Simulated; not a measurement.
# Charge state −1 of Ti_Al in AlN (F-43m)

Wanted: the geometry of Ti_Al at charge −1 in AlN (F-43m), and the states that it brings. We take a cell of 54 host atoms with 1 Al taken out and 1 Ti put in.

Program: an electronic-structure code. Level of theory: plane-wave PAW DFT, r2SCAN; relaxation and single points of a defect supercell at fixed charge in a uniform background. Results are calculated unless marked as measured.

### 1. The structure

The cell holds 54 atoms: 26 Al, 27 N and 1 Ti. Its edges and angles: a = 9.269 Å, b = 9.269 Å, c = 9.269 Å, α = 60.0°, β = 60.0°, γ = 60.0°. It derives from AlN (space group F-43m). Nearest the centre at fractional (0.333, 0.667, 0.667): Ti35 at 0.00 Å, N34 at 1.89 Å, N30 at 1.89 Å, N18 at 1.89 Å, N36 at 1.89 Å, Al23 at 3.09 Å, Al31 at 3.09 Å, Al5 at 3.09 Å. The cell carries charge −1.

As a file:

```xyz
54
Lattice="0.0000 6.5542 6.5542 6.5542 0.0000 6.5542 6.5542 6.5542 0.0000" Properties=species:S:1:pos:R:3 pbc="T T T"
Al    0.0000    0.0000    0.0000
N     1.0924    1.0924    1.0924
Al    2.1847    2.1847    0.0000
N     3.2771    3.2771    1.0924
Al    4.3695    4.3695    0.0000
N     5.4618    5.4618    1.0924
Al    2.1847    0.0000    2.1847
N     3.2771    1.0924    3.2771
Al    4.3695    2.1847    2.1847
N     5.4618    3.2771    3.2771
Al    6.5542    4.3695    2.1847
N     7.6466    5.4618    3.2771
Al    4.3695    0.0000    4.3695
N     5.4618    1.0924    5.4618
Al    6.5542    2.1847    4.3695
N     7.6466    3.2771    5.4618
Al    8.7389    4.3695    4.3695
N     9.8313    5.4618    5.4618
Al    0.0000    2.1847    2.1847
N     1.0924    3.2771    3.2771
Al    2.1847    4.3695    2.1847
N     3.2771    5.4618    3.2771
Al    4.3695    6.5542    2.1847
N     5.4618    7.6466    3.2771
Al    2.1847    2.1847    4.3695
N     3.2771    3.2771    5.4618
Al    4.3695    4.3695    4.3695
N     5.4618    5.4618    5.4618
Al    6.5542    6.5542    4.3695
N     7.6466    7.6466    5.4618
Al    4.3695    2.1847    6.5542
N     5.4618    3.2771    7.6466
Al    6.5542    4.3695    6.5542
N     7.6466    5.4618    7.6466
Ti    8.7389    6.5542    6.5542
N     9.8313    7.6466    7.6466
Al    0.0000    4.3695    4.3695
N     1.0924    5.4618    5.4618
Al    2.1847    6.5542    4.3695
N     3.2771    7.6466    5.4618
Al    4.3695    8.7389    4.3695
N     5.4618    9.8313    5.4618
Al    2.1847    4.3695    6.5542
N     3.2771    5.4618    7.6466
Al    4.3695    6.5542    6.5542
N     5.4618    7.6466    7.6466
Al    6.5542    8.7389    6.5542
N     7.6466    9.8313    7.6466
Al    4.3695    4.3695    8.7389
N     5.4618    5.4618    9.8313
Al    6.5542    6.5542    8.7389
N     7.6466    7.6466    9.8313
Al    8.7389    8.7389    8.7389
N     9.8313    9.8313    9.8313
```

Screening for the image-charge correction: ε∞ = 4.64, ε0 = 8.51, computed on the host (DFPT, PBEsol, on the r2SCAN cell), and a cell off the functional's own equilibrium shifts the ionic part.

The cell's shortest repeat is 9.3 Å.

The run is spin-polarised, with the moment locked to 2 μB.

### 2. Relaxation, r2SCAN

Each atom starts 0.05 Å or so off its site in a random direction: a symmetric start keeps its symmetry, and would miss off-centre moves and Jahn–Teller distortions. Forces are taken at one point at (¼, ¼, ¼). The cell holds 1 electron more than the neutral one, with a uniform background that keeps it neutral on the whole. The moment is locked at 2 μB to get this spin state; other moments, where tried, are runs of their own.

File qm1_M2.relax/input.yaml:

```yaml
crystal:
  lattice:
    - [0.0, 6.55418986, 6.55418986]
    - [6.55418986, 0.0, 6.55418986]
    - [6.55418986, 6.55418986, 0.0]
  atoms:
    - { symbol: Al, position: [0.0, 0.0, 0.0] }
    - { symbol: "N", position: [0.08333333, 0.08333333, 0.08333333] }
    - { symbol: Al, position: [0.0, 0.0, 0.33333333] }
    - { symbol: "N", position: [0.08333333, 0.08333333, 0.41666667] }
    - { symbol: Al, position: [0.0, 0.0, 0.66666667] }
    - { symbol: "N", position: [0.08333333, 0.08333333, 0.75] }
    - { symbol: Al, position: [0.0, 0.33333333, 0.0] }
    - { symbol: "N", position: [0.08333333, 0.41666667, 0.08333333] }
    - { symbol: Al, position: [0.0, 0.33333333, 0.33333333] }
    - { symbol: "N", position: [0.08333333, 0.41666667, 0.41666667] }
    - { symbol: Al, position: [0.0, 0.33333333, 0.66666667] }
    - { symbol: "N", position: [0.08333333, 0.41666667, 0.75] }
    - { symbol: Al, position: [0.0, 0.66666667, 0.0] }
    - { symbol: "N", position: [0.08333333, 0.75, 0.08333333] }
    - { symbol: Al, position: [0.0, 0.66666667, 0.33333333] }
    - { symbol: "N", position: [0.08333333, 0.75, 0.41666667] }
    - { symbol: Al, position: [0.0, 0.66666667, 0.66666667] }
    - { symbol: "N", position: [0.08333333, 0.75, 0.75] }
    - { symbol: Al, position: [0.33333333, 0.0, 0.0] }
    - { symbol: "N", position: [0.41666667, 0.08333333, 0.08333333] }
    - { symbol: Al, position: [0.33333333, 0.0, 0.33333333] }
    - { symbol: "N", position: [0.41666667, 0.08333333, 0.41666667] }
    - { symbol: Al, position: [0.33333333, 0.0, 0.66666667] }
    - { symbol: "N", position: [0.41666667, 0.08333333, 0.75] }
    - { symbol: Al, position: [0.33333333, 0.33333333, 0.0] }
    - { symbol: "N", position: [0.41666667, 0.41666667, 0.08333333] }
    - { symbol: Al, position: [0.33333333, 0.33333333, 0.33333333] }
    - { symbol: "N", position: [0.41666667, 0.41666667, 0.41666667] }
    - { symbol: Al, position: [0.33333333, 0.33333333, 0.66666667] }
    - { symbol: "N", position: [0.41666667, 0.41666667, 0.75] }
    - { symbol: Al, position: [0.33333333, 0.66666667, 0.0] }
    - { symbol: "N", position: [0.41666667, 0.75, 0.08333333] }
    - { symbol: Al, position: [0.33333333, 0.66666667, 0.33333333] }
    - { symbol: "N", position: [0.41666667, 0.75, 0.41666667] }
    - { symbol: Ti, position: [0.33333333, 0.66666667, 0.66666667], spin: 2.0 }
    - { symbol: "N", position: [0.41666667, 0.75, 0.75] }
    - { symbol: Al, position: [0.66666667, 0.0, 0.0] }
    - { symbol: "N", position: [0.75, 0.08333333, 0.08333333] }
    - { symbol: Al, position: [0.66666667, 0.0, 0.33333333] }
    - { symbol: "N", position: [0.75, 0.08333333, 0.41666667] }
    - { symbol: Al, position: [0.66666667, 0.0, 0.66666667] }
    - { symbol: "N", position: [0.75, 0.08333333, 0.75] }
    - { symbol: Al, position: [0.66666667, 0.33333333, 0.0] }
    - { symbol: "N", position: [0.75, 0.41666667, 0.08333333] }
    - { symbol: Al, position: [0.66666667, 0.33333333, 0.33333333] }
    - { symbol: "N", position: [0.75, 0.41666667, 0.41666667] }
    - { symbol: Al, position: [0.66666667, 0.33333333, 0.66666667] }
    - { symbol: "N", position: [0.75, 0.41666667, 0.75] }
    - { symbol: Al, position: [0.66666667, 0.66666667, 0.0] }
    - { symbol: "N", position: [0.75, 0.75, 0.08333333] }
    - { symbol: Al, position: [0.66666667, 0.66666667, 0.33333333] }
    - { symbol: "N", position: [0.75, 0.75, 0.41666667] }
    - { symbol: Al, position: [0.66666667, 0.66666667, 0.66666667] }
    - { symbol: "N", position: [0.75, 0.75, 0.75] }
  host:
    repeats: [3, 3, 3]
    atoms:
      - { symbol: Al, position: [0.0, 0.0, 0.0] }
      - { symbol: "N", position: [0.25, 0.25, 0.25] }
total_charge: -1
basis:
  ecutwfc: 500
  xc_grid: 2
hamiltonian:
  xc: r2scan
  pseudopotentials: { kind: paw, paw: { folder: soft_1 } }
kpoints:
  mp_grid: { grid: [1, 1, 1], shift: [0.25, 0.25, 0.25] }
magnetization:
  spin_polarized: true
  initial_magnetization: 2
  spin_locking: { lock_magnetization: hard }
scf:
  occupations: { method: fixed }
  max_iter: 60
output:
  forces: true
  charged_corrections:
    epsilon: 4.64
    static_epsilon: 8.51
    defect_position: [0.333333, 0.666667, 0.666667]
relax:
  f_tol: 0.02
  max_steps: 80
  random_displacement: { amplitude: 0.05, seed: 881 }
checkpoint:
  write: "../qm1_M2.relax.run"
  compress: false
  write_wavefunctions: true
  write_every: 100000
```

On the command line:

```console
dft run input.yaml --threads 4 --pin off --max-ram 7536MiB --backend cpu --events-out ev --progress --plain --runs-dir out
```

Numbers of over 12 decimals in the logs are rounded to 6 here.

Output:

```text
[... repeated set-up lines and file paths are left out, and long positions are rounded to six places ...]
Warning: This run holds its total moment fixed (magnetization.spin_locking.lock_magnetization: hard) and mixes its density by anderson or broyden (scf.mixing.algorithm, typed or taken by auto). [...]
Engine: dft, aarch64-unknown-linux-gnu
Pseudopotentials: kind: paw
Pseudopotential: Al, paw, valence charge 3, recommended cutoff 500 eV (meta_gga), soft_1/Al.paw
Pseudopotential: N, paw, valence charge 5, recommended cutoff 500 eV (meta_gga), soft_1/N.paw
Pseudopotential: Ti, paw, valence charge 12, recommended cutoff 500 eV (meta_gga), soft_1/Ti.paw
Functional definition: r2SCAN
  parameter k0 = 0.174
  parameter k1 = 0.065
  parameter a1 = 4.9479
  exchange = r2scan_x(k0 = k0, k1 = k1, a1 = a1)
  correlation = r2scan_c
Crystal: 54 atoms, lattice volume = 563.102 Å³
Basis set: ecut = 500 eV, 14331 PW (Γ), exchange–correlation on 144×144×144 points (8 copies of the dense FFT grid, shifted against one another)
Bands: 168, of which v1, the nominal top of the filled ones, is band 113 counted from 1 (112 counted from 0)
Symmetry: 1 space group operations
k-points: 1
Non-local potential: Al, projectors of the file, l = 0: 2, l = 1: 2, l = 2: 1
Non-local potential: N, projectors of the file, l = 0: 2, l = 1: 2, l = 2: 1
Non-local potential: Ti, projectors of the file, l = 0: 3, l = 1: 2, l = 2: 3, l = 3: 1
PAW form: soft (Blöchl's): semilocal exchange-correlation on the pseudo side does not see the compensation charge
PAW frozen core: Al, regenerated for the run's functional (the file was generated under x = pbe(κ = 0.804, μ = 0.219515), c = pbe(β = 0.066725))
PAW frozen core: N, regenerated for the run's functional (the file was generated under x = pbe(κ = 0.804, μ = 0.219515), c = pbe(β = 0.066725))
PAW frozen core: Ti, regenerated for the run's functional (the file was generated under x = pbe(κ = 0.804, μ = 0.219515), c = pbe(β = 0.066725))
PAW one-centre angular grid: Al, 302 points (default); XC on 160 Gauss nodes
PAW one-centre angular grid: N, 302 points (default); XC on 160 Gauss nodes
PAW one-centre angular grid: Ti, 590 points (default); XC on 160 Gauss nodes
Initial density: superposition of atomic densities (chi_scale 0.1, normalization cell, long waves kept (reshape's long-wave potential 0.19 eV rms))
Starting moments: Σ|m| = 2 μB on 1 of 54 sites
Initial wavefunctions: pseudopotential atomic-orbital guess
Functional: x = r2scan, c = r2scan; τ floored in thin density (d = 2e-4 eV/Å³)
SCF iter   1: F=—  HF=-27043.644154 eV  |F-HF|=—  |Δ(HF+E_count)|=         —  Δρ=6.73e-2 (↑6.71e-2 ↓6.73e-2)  dr2=1.39e2  dr2_τ=3.59e0  dr2_m=2.66e-1  M=2.000 μB ∫|m|=2.246 μB  β_m=1.20  ethr=3.10e-3  ⟨swp⟩=4.5  Hψ=1086  notcnv=0  defer=102
preconditioner: auto → Resta (q_TF=auto, 2.343 Å⁻¹)  ε∞=3.5  [insulator: Δε(μ)=1.028 eV  Ē_g=14.718 eV  n_scr=112 (ndim 8)  ℏωp=23.1 eV  f_vac=0.000  ε∞_Penn≈3.5]
spin=Collinear: Resta preconditioning applied to the charge; magnetization (m = ρ↑ − ρ↓) channel mixes plain (no charge-response kernel on spin).
SCF iter   2: F=—  HF=-27017.897810 eV  |F-HF|=—  |Δ(HF+E_count)|=    2.57e1  Δρ=3.63e-2 (↑3.54e-2 ↓3.63e-2)  dr2=3.89e1  dr2_τ=2.53e-1  dr2_m=1.02e-1  M=2.000 μB ∫|m|=2.199 μB  β_m=1.20  ethr=3.10e-3  ⟨swp⟩=3.0  Hψ=596  notcnv=0  defer=104  κ⁻¹=1.0e0(r=1)
SCF iter   3: F=—  HF=-27014.539400 eV  |F-HF|=—  |Δ(HF+E_count)|=    3.36e0  Δρ=3.14e-2 (↑3.14e-2 ↓1.81e-2)  dr2=1.24e1  dr2_τ=1.51e-1  dr2_m=8.07e-1  M=2.000 μB ∫|m|=2.191 μB  β_m=1.20  ethr=3.10e-3  ⟨swp⟩=3.5  Hψ=544  notcnv=0  defer=102  κ⁻¹=8.5e-2(r=2)
SCF iter   4: F=—  HF=-27014.180988 eV  |F-HF|=—  |Δ(HF+E_count)|=   3.58e-1  Δρ=1.70e-2 (↑1.70e-2 ↓1.62e-2)  dr2=4.76e0  dr2_τ=4.24e-2  dr2_m=1.49e-2  M=2.000 μB ∫|m|=2.211 μB  β_m=1.20  ethr=3.10e-3  ⟨swp⟩=2.0  Hψ=587  notcnv=0  defer=100  κ⁻¹=1.9e-2(r=3)
SCF iter   5: F=—  HF=-27014.896514 eV  |F-HF|=—  |Δ(HF+E_count)|=   7.16e-1  Δρ=1.94e-2 (↑1.94e-2 ↓9.14e-3)  dr2=5.14e0  dr2_τ=6.82e-2  dr2_m=3.35e-1  M=2.000 μB ∫|m|=2.364 μB  β_m=1.20  ethr=2.10e-3  ⟨swp⟩=4.0  Hψ=491  notcnv=0  defer=100  κ⁻¹=2.7e-3(r=4)
SCF iter   6: F=—  HF=-27014.733928 eV  |F-HF|=—  |Δ(HF+E_count)|=   1.63e-1  Δρ=1.01e-2 (↑1.01e-2 ↓6.96e-3)  dr2=1.19e0  dr2_τ=1.81e-2  dr2_m=6.14e-2  M=2.000 μB ∫|m|=2.223 μB  β_m=1.20  ethr=2.10e-3  ⟨swp⟩=2.0  Hψ=587  notcnv=0  defer=100  κ⁻¹=1.8e-3(r=5)
SCF iter   7: F=—  HF=-27014.838006 eV  |F-HF|=—  |Δ(HF+E_count)|=   1.04e-1  Δρ=9.25e-3 (↑9.25e-3 ↓1.42e-3)  dr2=1.12e0  dr2_τ=1.26e-2  dr2_m=9.87e-2  M=2.000 μB ∫|m|=2.270 μB  β_m=1.20  ethr=5.26e-4  ⟨swp⟩=3.5  Hψ=482  notcnv=0  defer=105  κ⁻¹=3.0e-4(r=6)
SCF iter   8: F=—  HF=-27014.777953 eV  |F-HF|=—  |Δ(HF+E_count)|=   6.01e-2  Δρ=1.10e-3 (↑1.10e-3 ↓7.04e-4)  dr2=1.24e-2  dr2_τ=1.88e-4  dr2_m=8.46e-4  M=2.000 μB ∫|m|=2.228 μB  β_m=1.20  ethr=4.96e-4  ⟨swp⟩=3.0  Hψ=310  notcnv=0  defer=104  κ⁻¹=3.7e-5(r=7)
SCF iter   9: F=—  HF=-27014.780617 eV  |F-HF|=—  |Δ(HF+E_count)|=   2.66e-3  Δρ=1.01e-3 (↑1.01e-3 ↓4.86e-4)  dr2=1.09e-2  dr2_τ=1.26e-4  dr2_m=7.33e-4  M=2.000 μB ∫|m|=2.229 μB  β_m=1.20  ethr=5.49e-6  ⟨swp⟩=2.0  Hψ=527  notcnv=0  defer=106  κ⁻¹=6.0e-6(r=8)
[...]
relax step   6: F+E_penalty+E_count = -27016.96228667 eV  Δ(F+E_penalty+E_count) = -8.536e-4 eV  max|allowed force component| = 1.248e-2 eV/Å  Δτ_max = 0.0060 Å  (9 SCF iters, accepted)
NSCF: frozen V_eff on 1 k-points
the band table was solved once a step of the walk had ended and its energy, with any forces and stress, was formed, with the checks that follow a solve (1911 applications of the Hamiltonian). They found nothing against the state; [...]
iter 1 solved again at ethr=2.35e-11 eV; its pass at ethr=3.10e-3 eV (dr2=5.32e-8 eV) is discarded
SCF iter   1: F=—  HF=-27016.962287 eV  |F-HF|=—  |Δ(HF+E_count)|=         —  Δρ=2.49e-6 (↑2.49e-6 ↓1.97e-6)  dr2=5.32e-8  dr2_τ=5.08e-10  dr2_m=6.72e-10  M=2.000 μB ∫|m|=2.157 μB  β_m=1.20  ethr=2.35e-11  ⟨swp⟩=1.0  Hψ=940  notcnv=0
SCF iter   2: F=-27016.962287 eV  HF=-27016.962287 eV  |F-HF|=1.97e-8  |Δ(HF+E_count)|=   1.51e-8  Δρ=2.11e-6 (↑2.11e-6 ↓1.64e-6)  dr2=3.74e-8  dr2_τ=3.09e-10  dr2_m=4.02e-10  M=2.000 μB ∫|m|=2.157 μB  ethr=2.35e-11  ⟨swp⟩=2.5  Hψ=684  notcnv=0
SCF 7 converged in 2 iterations: F = -27016.962287 eV  dr2 = 3.74e-8
NSCF: frozen V_eff on 1 k-points
the band table was solved once a step of the walk had ended and its energy, with any forces and stress, was formed, with the checks that follow a solve (1311 applications of the Hamiltonian). They found nothing against the state; [...]
SCF converged after 2 iterations
Stability not checked: this state was not tested for a lower state beside it, because the mixer in use, unlike msr1, does not test its closes by its own steps (another_mixer; see scf.mixing.algorithm and scf.lower_state_search)
Magnetization: 2.0000 μB (114.0000 up, 112.0000 down)
Absolute magnetization: 2.1592 μB (∫|ρ↑−ρ↓|, with the PAW one-centre terms)
Spin contamination: 0.0090 ħ² per cell (⟨S²⟩ above its minimum at these occupations)
Per-site moments (μB) at R_I (Å): [(0.00130825, 0.770826), (0.00150647, 0.778710), (0.000422269, 0.779779), [... 51 left out ...]
Free energy (F): -27016.962287 eV
Harris-Foulkes:  -27016.962287 eV  (|F-HF|=1.97e-8)
Internal energy: -27016.962287 eV  (E = F + TS)
E sigma→0 (E₀):  -27016.962287 eV
Fermi energy:    10.697869 (↑ 10.697869, ↓ 6.957367) eV
--- Per-component energies (eV) ---
  E_band       = 138.380069
  E_kinetic    = 4547.124184
  E_local      = -7102.798562  (includes V_loc(G=0)·N_el)
  E_nonlocal   = 1231.843727
  E_hartree    = 2727.544957
  E_xc         = -2687.922362
  E_vxc        = -3327.407589  (∫ρ·V_xc dr)
  E_paw        = -16914.180236  (= ΣΔE_a)
  E_vpaw       = -845.041209  (= ΣTr[D̂ρ^β])
  E_aug_tail   = -0.000181  (compensation charges beyond the density's cutoff)
  E_vtau       = 179.569804  (kinetic-family band-sum trace: ∫τ·v_τ [+ j·A + Jᵃ·Aᵃ] dr)
  E_ewald      = -8815.959297
  E_core_change = -2.614517  (= ΣΔE_core)
  E_smearing   = -0.000000  (= −TS)
  E_closure    = -0.000000  (closes the sum)
  E_deformation_potential = -17.447953  (in the stress; not in F)
  Σ components = -27016.962287   (vs F -27016.962287, Δ=0.00e0)
--- Forces (eV/Å), atoms counted from 1 ---
  atom   1  Al    -0.00005607    -0.00541872     0.00372317
  atom   2  N      0.00315488    -0.00053500    -0.00315587
  [... 2 atoms left out ...]
  atom   5  Al     0.00132473     0.00470697    -0.00460917
  [... 7 atoms left out ...]
  atom  13  Al     0.00042708    -0.00357765    -0.00428417
  [... 4 atoms left out ...]
  atom  18  N      0.00300073    -0.00491544     0.00408866
  [... 4 atoms left out ...]
  atom  23  Al    -0.00225552     0.00072269    -0.00062963
  [... 6 atoms left out ...]
  atom  30  N     -0.00155035     0.00004940     0.00268253
  atom  31  Al     0.00742151     0.00450354     0.00575257
  [... 2 atoms left out ...]
  atom  34  N     -0.00787207    -0.00362720    -0.00234343
  atom  35  Ti     0.00068107     0.01238052     0.00170494
  atom  36  N      0.00187231    -0.00432551    -0.00816386
  [... 16 atoms left out ...]
  atom  53  Al    -0.00006307     0.00130549    -0.00107505
  [... 1 atom left out ...]
  max |Σ_I F_I| component: 1.57e-2 eV/Å
--- Charged-cell corrections in eV (Makov–Payne, q = -1.000 e, ε = 8.510) ---
  F (periodic)     = -27016.962287  (uncorrected; the corrections below are reported, never added to it)
  E_corr1          = +0.295917  (monopole, q²α_M/2εL)
  F Makov-Payne    = -27016.666370  (F + E_corr1; no measured alignment; for a localised charge, not one spread in a band: unchecked)
  no potential alignment in this run, which stands beside a crystal: run the host's input off dft write-host-input, and read the two finished runs by dft place-levels (neither reads a slab, a wire or a sheet, whose cell leaves a vacuum)
--- Band table (eV) ---
  k-point 0 ↑: bands = ["-49.3806", "-24.8416", "-24.7182", "-24.6631", [... 160 left out ...] "18.1161", "18.1912", "18.2826", "18.2841"]
  k-point 0 ↓: bands = ["-48.2523", "-24.2564", "-23.4494", "-23.0486", [... 160 left out ...] "18.2087", "18.3039", "18.3323", "18.3465"]
--- Relaxed structure (6 steps of the walk, 6 accepted, 0 SCFs on fresh bases) ---
  F+E_penalty+E_count = -27016.96228667 eV   max|allowed force component| = 1.248e-2 eV/Å
  atoms:
    - { symbol: Al, position: [-0.000450, -0.000221, -7.654623355819523e-5] }
    - { symbol: N, position: [0.083698, 0.083593, 0.082103] }
    [... 2 atoms left out ...]
    - { symbol: Al, position: [-0.001875, 0.001292, 0.664170] }
    [... 7 atoms left out ...]
    - { symbol: Al, position: [0.006772, 0.664738, -0.003405] }
    [... 4 atoms left out ...]
    - { symbol: N, position: [0.065754, 0.758202, 0.750091] }
    [... 4 atoms left out ...]
    - { symbol: Al, position: [0.333698, 0.003488, 0.664844] }
    [... 6 atoms left out ...]
    - { symbol: N, position: [0.425306, 0.398863, 0.749955] }
    - { symbol: Al, position: [0.330346, 0.663269, -0.000294] }
    [... 2 atoms left out ...]
    - { symbol: N, position: [0.419726, 0.752617, 0.405087] }
    - { symbol: Ti, position: [0.329105, 0.662457, 0.690991] }
    - { symbol: N, position: [0.425818, 0.758613, 0.752429] }
    [... 16 atoms left out ...]
    - { symbol: Al, position: [0.670633, 0.666574, 0.664847] }
    [... 1 atom left out ...]
```

Wall time 2.5 min (4 threads of Arm Neoverse V1, shared host); peak memory 1.9 GiB; 9.9 min of CPU time.

The steps of the relaxation:

```
step  energy less that of the first step (eV)  largest force component (eV/Å)
   1                                   0.0000                          1.9626
   2                                  -1.4292                          1.1650
   3                                  -2.0740                          0.5262
   4                                  -2.1592                          0.2688
   5                                  -2.1702                          0.0479
   6                                  -2.1710                          0.0125
```

The atoms that moved most (Å, from the sites as typed, ahead of the random displacement, the mean shift of all atoms taken out):

| atom | dx | dy | dz | length |
| --- | --- | --- | --- | --- |
| Ti35 | 0.137 | 0.134 | -0.055 | 0.200 |
| N36 | 0.078 | 0.078 | 0.117 | 0.161 |
| N18 | 0.060 | -0.112 | -0.061 | 0.141 |
| N30 | -0.112 | 0.059 | -0.059 | 0.139 |
| N34 | -0.053 | -0.053 | 0.038 | 0.084 |
| Al25 | 0.025 | -0.030 | 0.033 | 0.051 |
| Al13 | -0.030 | 0.025 | 0.032 | 0.050 |
| Al31 | -0.019 | -0.019 | -0.041 | 0.049 |

The largest force component ends at 0.0125 eV/Å, within the tolerance of 0.02 eV/Å. The energy fell by 2.17 eV, counted from the randomly displaced start.

Neighbours of Ti35 at the end:

```
atom  distance (Å)
 N36         1.934
 N18         2.007
 N30         2.009
 N34         2.165
Al31         2.871
Al13         2.913
Al25         2.914
Al23         3.068
Al53         3.070
 Al5         3.112
Al47         3.116
```

[end of part 1 of 2]

[Logs are printed without paths, hosts, clocks, repeated set-up lines and the standing remarks that a program may print on its own settings, such as how far it seeks lower states.]

[Hosts, paths, dates, database ids (printed as entryN), source tags and the programs' standing remarks are cut or masked in the printed files.]

[A defect's name tells the site on which it was built; relaxed atoms can leave that site.]

[For some hosts the program warned that the k-mesh of the response run may be too coarse for force constants and the static dielectric constant; such warnings are not shown here.]
